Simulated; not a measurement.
# Collinear magnetic orders of CrCuO2, part 2 of 2

A self-consistent run ends on one state, which hangs on the start. Several orders of CrCuO2 are therefore started and their energies compared.

Plane-wave spin-polarised DFT; first run at PBEsol with U = 3.5 eV on Cr d and U = 6 eV on Cu d; each input names its own settings.

So far, largest site moment (μB): step 2 (order 1, typed as ferro ++) 2.48; step 4 (start 3: antiferro q=(0,1/2,1/2) +−+−) 2.45; step 5 (order 4, typed as antiferro q=(0,1/2,1/2) +−−+) 2.45; step 6 (start 5: antiferro q=(1/2,1/2,1/2) +−+−) 2.48; step 7 (start 6: ferri +−) 2.48.

### 8. Order 7, typed as ferro ++

An open shell under U can end in several orbital states, so this order is run again from the occupation matrices of the lowest run so far.

Input file input.yaml:

```yaml
crystal:
  lattice:
    - [1.4867, 0.8583466452, 5.7]
    - [-1.4867, 0.8583466452, 5.7]
    - [0.0, -1.7166932904, 5.7]
  atoms:
    - { symbol: Cr, position: [0.5, 0.5, 0.5], spin: 3.0 }
    - { symbol: Cu, position: [0.0, 0.0, 0.0], spin: 1.0 }
    - { symbol: O, position: [0.10792, 0.10792, 0.10792] }
    - { symbol: O, position: [0.89208, 0.89208, 0.89208] }
magnetization:
  spin_polarized: true
kpoints:
  mp_grid: { grid: [10, 10, 10] }
hamiltonian:
  xc: pbesol
  hubbard:
    occupation_matrices:
      a0_more:
        matrix:
          - [0.9882, 0.0, 0.0, 0.0, 0.0]
          - [0.0, 0.5816, 0.0, 0.0, -0.3108]
          - [0.0, 0.0, 0.5816, -0.3108, 0.0]
          - [0.0, 0.0, -0.3108, 0.7482, 0.0]
          - [0.0, -0.3108, 0.0, 0.0, 0.7482]
      a0_less:
        matrix:
          - [0.0694, 0.0, 0.0, 0.0, 0.0]
          - [0.0, 0.1713, 0.0, 0.0, 0.0727]
          - [0.0, 0.0, 0.1713, 0.0727, 0.0]
          - [0.0, 0.0, 0.0727, 0.144, 0.0]
          - [0.0, 0.0727, 0.0, 0.0, 0.144]
      a1_more:
        matrix:
          - [0.8995, 0.0, 0.0, 0.0, 0.0]
          - [0.0, 0.9949, 0.0, 0.0, 0.0002]
          - [0.0, 0.0, 0.9949, 0.0002, 0.0]
          - [0.0, 0.0, 0.0002, 0.9961, 0.0]
          - [0.0, 0.0002, 0.0, 0.0, 0.9961]
      a1_less:
        matrix:
          - [0.8995, 0.0, 0.0, 0.0, 0.0]
          - [0.0, 0.9949, 0.0, 0.0, 0.0002]
          - [0.0, 0.0, 0.9949, 0.0002, 0.0]
          - [0.0, 0.0, 0.0002, 0.9961, 0.0]
          - [0.0, 0.0002, 0.0, 0.0, 0.9961]
    sites:
      - { site: 0, l: d, u_eff: 3.5, starting_ns: [{ spin: up, occupation_matrix: a0_more }, { spin: down, occupation_matrix: a0_less }] }
      - { site: 1, l: d, u_eff: 6.0, starting_ns: [{ spin: up, occupation_matrix: a1_more }, { spin: down, occupation_matrix: a1_less }] }
scf:
  occupations: { method: fermi_dirac, width: 0.1 }
  lower_state_search: "off"
checkpoint:
  write: ground.run
  compress: false
  write_wavefunctions: false
  write_every: 100000
```

Command:

```sh
$ dft run input.yaml --threads 4 --pin off --max-ram 8192MiB --backend cpu --events-out ev --progress --plain --runs-dir out
```

The job ended after 3.4 s (4 threads of Intel Xeon 6975P-C (Granite Rapids), shared host; peak memory 0.62 GiB; 12 s of CPU time).

The run ends ferromagnetic, with moments up to 2.48 μB; some typed moments fell under 0.15 μB.

It ends on the same state as the earlier run of this order.

### 9. Start 8: antiferro q=(0,1/2,1/2) +−−+

The same order again, its shells started from the orbital state of the lowest run.

input.yaml: that of step 8 with these lines changed.

```diff
@@ -3,9 +3,13 @@
     - [1.4867, 0.8583466452, 5.7]
-    - [-1.4867, 0.8583466452, 5.7]
-    - [0.0, -1.7166932904, 5.7]
+    - [-2.9734, 1.7166932904, 11.4]
+    - [-1.4867, -0.8583466452, 11.4]
   atoms:
-    - { symbol: Cr, position: [0.5, 0.5, 0.5], spin: 3.0 }
-    - { symbol: Cu, position: [0.0, 0.0, 0.0], spin: 1.0 }
-    - { symbol: O, position: [0.10792, 0.10792, 0.10792] }
-    - { symbol: O, position: [0.89208, 0.89208, 0.89208] }
+    - { symbol: Cr, position: [0.5, 0.0, 0.5], spin: 3.0 }
+    - { symbol: Cr, position: [0.5, 0.5, 0.5], spin: -3.0 }
+    - { symbol: Cu, position: [0.0, 0.0, 0.0], spin: -1.0 }
+    - { symbol: Cu, position: [0.0, 0.5, 0.0], spin: 1.0 }
+    - { symbol: O, position: [0.10792, 0.0, 0.10792] }
+    - { symbol: O, position: [0.10792, 0.5, 0.10792] }
+    - { symbol: O, position: [0.89208, 0.0, 0.89208] }
+    - { symbol: O, position: [0.89208, 0.5, 0.89208] }
 magnetization:
@@ -13,3 +17,3 @@
 kpoints:
-  mp_grid: { grid: [10, 10, 10] }
+  mp_grid: { grid: [10, 5, 10] }
 hamiltonian:
@@ -48,3 +52,5 @@
       - { site: 0, l: d, u_eff: 3.5, starting_ns: [{ spin: up, occupation_matrix: a0_more }, { spin: down, occupation_matrix: a0_less }] }
-      - { site: 1, l: d, u_eff: 6.0, starting_ns: [{ spin: up, occupation_matrix: a1_more }, { spin: down, occupation_matrix: a1_less }] }
+      - { site: 1, l: d, u_eff: 3.5, starting_ns: [{ spin: up, occupation_matrix: a0_less }, { spin: down, occupation_matrix: a0_more }] }
+      - { site: 2, l: d, u_eff: 6.0, starting_ns: [{ spin: up, occupation_matrix: a1_less }, { spin: down, occupation_matrix: a1_more }] }
+      - { site: 3, l: d, u_eff: 6.0, starting_ns: [{ spin: up, occupation_matrix: a1_more }, { spin: down, occupation_matrix: a1_less }] }
 scf:
```

Run time: 11 s. Hardware: 4 threads; peak memory 1.4 GiB; 41 s of CPU time.

The run ends antiferromagnetic, with moments up to 2.45 μB; some typed moments fell under 0.15 μB, 1.02 meV an atom above the first run in free energy.

It ends on the same state as the earlier run of this order.

### 10. Start 9: antiferro q=(0,1/2,1/2) +−+−

The same order again, its shells started from the orbital state of the lowest run.

input.yaml: that of step 9 with these lines changed.

```diff
@@ -8,4 +8,4 @@
     - { symbol: Cr, position: [0.5, 0.5, 0.5], spin: -3.0 }
-    - { symbol: Cu, position: [0.0, 0.0, 0.0], spin: -1.0 }
-    - { symbol: Cu, position: [0.0, 0.5, 0.0], spin: 1.0 }
+    - { symbol: Cu, position: [0.0, 0.0, 0.0], spin: 1.0 }
+    - { symbol: Cu, position: [0.0, 0.5, 0.0], spin: -1.0 }
     - { symbol: O, position: [0.10792, 0.0, 0.10792] }
@@ -53,4 +53,4 @@
       - { site: 1, l: d, u_eff: 3.5, starting_ns: [{ spin: up, occupation_matrix: a0_less }, { spin: down, occupation_matrix: a0_more }] }
-      - { site: 2, l: d, u_eff: 6.0, starting_ns: [{ spin: up, occupation_matrix: a1_less }, { spin: down, occupation_matrix: a1_more }] }
-      - { site: 3, l: d, u_eff: 6.0, starting_ns: [{ spin: up, occupation_matrix: a1_more }, { spin: down, occupation_matrix: a1_less }] }
+      - { site: 2, l: d, u_eff: 6.0, starting_ns: [{ spin: up, occupation_matrix: a1_more }, { spin: down, occupation_matrix: a1_less }] }
+      - { site: 3, l: d, u_eff: 6.0, starting_ns: [{ spin: up, occupation_matrix: a1_less }, { spin: down, occupation_matrix: a1_more }] }
 scf:
```

Elapsed: 11 s, on 4 threads; peak memory 1.4 GiB; 41 s of CPU time.

The run ends antiferromagnetic, with moments up to 2.45 μB; some typed moments fell under 0.15 μB, 1.02 meV an atom above the first run in free energy.

It ends on the same state as the earlier run of this order.

### 11. Start 10: antiferro q=(0,0,1/2) +−+−

An open shell under U can end in several orbital states, so this order is run again from the occupation matrices of the lowest run so far.

input.yaml: that of step 10 with these lines changed.

```diff
@@ -3,13 +3,13 @@
     - [1.4867, 0.8583466452, 5.7]
-    - [-2.9734, 1.7166932904, 11.4]
-    - [-1.4867, -0.8583466452, 11.4]
+    - [-1.4867, 0.8583466452, 5.7]
+    - [0.0, -3.4333865808, 11.4]
   atoms:
-    - { symbol: Cr, position: [0.5, 0.0, 0.5], spin: 3.0 }
-    - { symbol: Cr, position: [0.5, 0.5, 0.5], spin: -3.0 }
+    - { symbol: Cr, position: [0.5, 0.5, 0.25], spin: 3.0 }
+    - { symbol: Cr, position: [0.5, 0.5, 0.75], spin: -3.0 }
     - { symbol: Cu, position: [0.0, 0.0, 0.0], spin: 1.0 }
-    - { symbol: Cu, position: [0.0, 0.5, 0.0], spin: -1.0 }
-    - { symbol: O, position: [0.10792, 0.0, 0.10792] }
-    - { symbol: O, position: [0.10792, 0.5, 0.10792] }
-    - { symbol: O, position: [0.89208, 0.0, 0.89208] }
-    - { symbol: O, position: [0.89208, 0.5, 0.89208] }
+    - { symbol: Cu, position: [0.0, 0.0, 0.5], spin: -1.0 }
+    - { symbol: O, position: [0.10792, 0.10792, 0.05396] }
+    - { symbol: O, position: [0.10792, 0.10792, 0.55396] }
+    - { symbol: O, position: [0.89208, 0.89208, 0.44604] }
+    - { symbol: O, position: [0.89208, 0.89208, 0.94604] }
 magnetization:
@@ -17,3 +17,3 @@
 kpoints:
-  mp_grid: { grid: [10, 5, 10] }
+  mp_grid: { grid: [10, 10, 5] }
 hamiltonian:
```

Elapsed: 14 s, on 4 threads; peak memory 1.3 GiB.

The run ends antiferromagnetic, with moments up to 2.45 μB; some typed moments fell under 0.15 μB, 1.04 meV an atom above the first run in free energy.

It ends on the same state as the earlier run of this order.

### 12. The states side by side

Lowest of the starts tried; no proof of the ground state; magnetic atoms are those with over 0.25 μB in the lowest state with moments; «order kept» is no where a typed moment turned over or fell under 0.15 μB. Ranking, by row:

| typed order | final state | order kept | energy over the lowest (meV an atom) | energy (meV a magnetic atom) | largest moment (μB) | net moment (μB a cell) | atoms |
| --- | --- | --- | --- | --- | --- | --- | --- |
| antiferro q=(1/2,1/2,1/2) +-+- | antiferromagnetic | no | 0 | 0 | 2.479 | 0 | 8 |
| ferro ++ | ferromagnetic | no | 0.196 | 0.783 | 2.481 | 3 | 4 |
| ferri +- | ferromagnetic | no | 0.196 | 0.783 | 2.481 | 3 | 4 |
| antiferro q=(0,1/2,1/2) +--+ | antiferromagnetic | no | 1.217 | 4.866 | 2.449 | 0 | 8 |
| antiferro q=(0,1/2,1/2) +-+- | antiferromagnetic | no | 1.217 | 4.866 | 2.449 | 0 | 8 |
| antiferro q=(0,0,1/2) +-+- | antiferromagnetic | no | 1.236 | 4.943 | 2.449 | 0 | 8 |

### 13. Outcome

```json
{
 "lowest state found": "antiferromagnetic (typed antiferro q=(1/2,1/2,1/2) +−+−)",
 "largest site moment in that state": "2.48 μB",
 "net moment a cell in that state": "0 μB",
 "next state": "ferromagnetic, 0.783 meV a magnetic atom higher"
}
```

In words: Of the runs that finished, the antiferromagnetic state from the start «antiferro q=(1/2,1/2,1/2) +−+−» lies lowest, with moments up to 2.48 μB, 0.78 meV a magnetic atom below the next, a ferromagnetic state. The two lowest states lie so close that the mesh, the functional or spin–orbit coupling could swap them.

What this leaves open: Only the starts of this study were tried, which is no proof of the ground state: further patterns and wavevectors are not in the ranking. The cell is a database entry; whether it is the phase that this substance takes at low temperature was not checked, so the results belong to this structure alone. The program's own search for lower states was off in the run that this rests on.

[Logs and program files are shortened in this print: banners, set-up blocks, solver, clock and traceback lines can be left out without a mark of their own.]

[Logs are printed without paths, hosts, clocks, repeated set-up lines and the standing remarks that a program may print on its own settings, such as how far it seeks lower states.]

[Hosts, paths, dates, database ids (printed as entryN), source tags and the programs' standing remarks are cut or masked in the printed files.]

[Where a cell is said to come from a database of computed structures, the database is the Materials Project.]
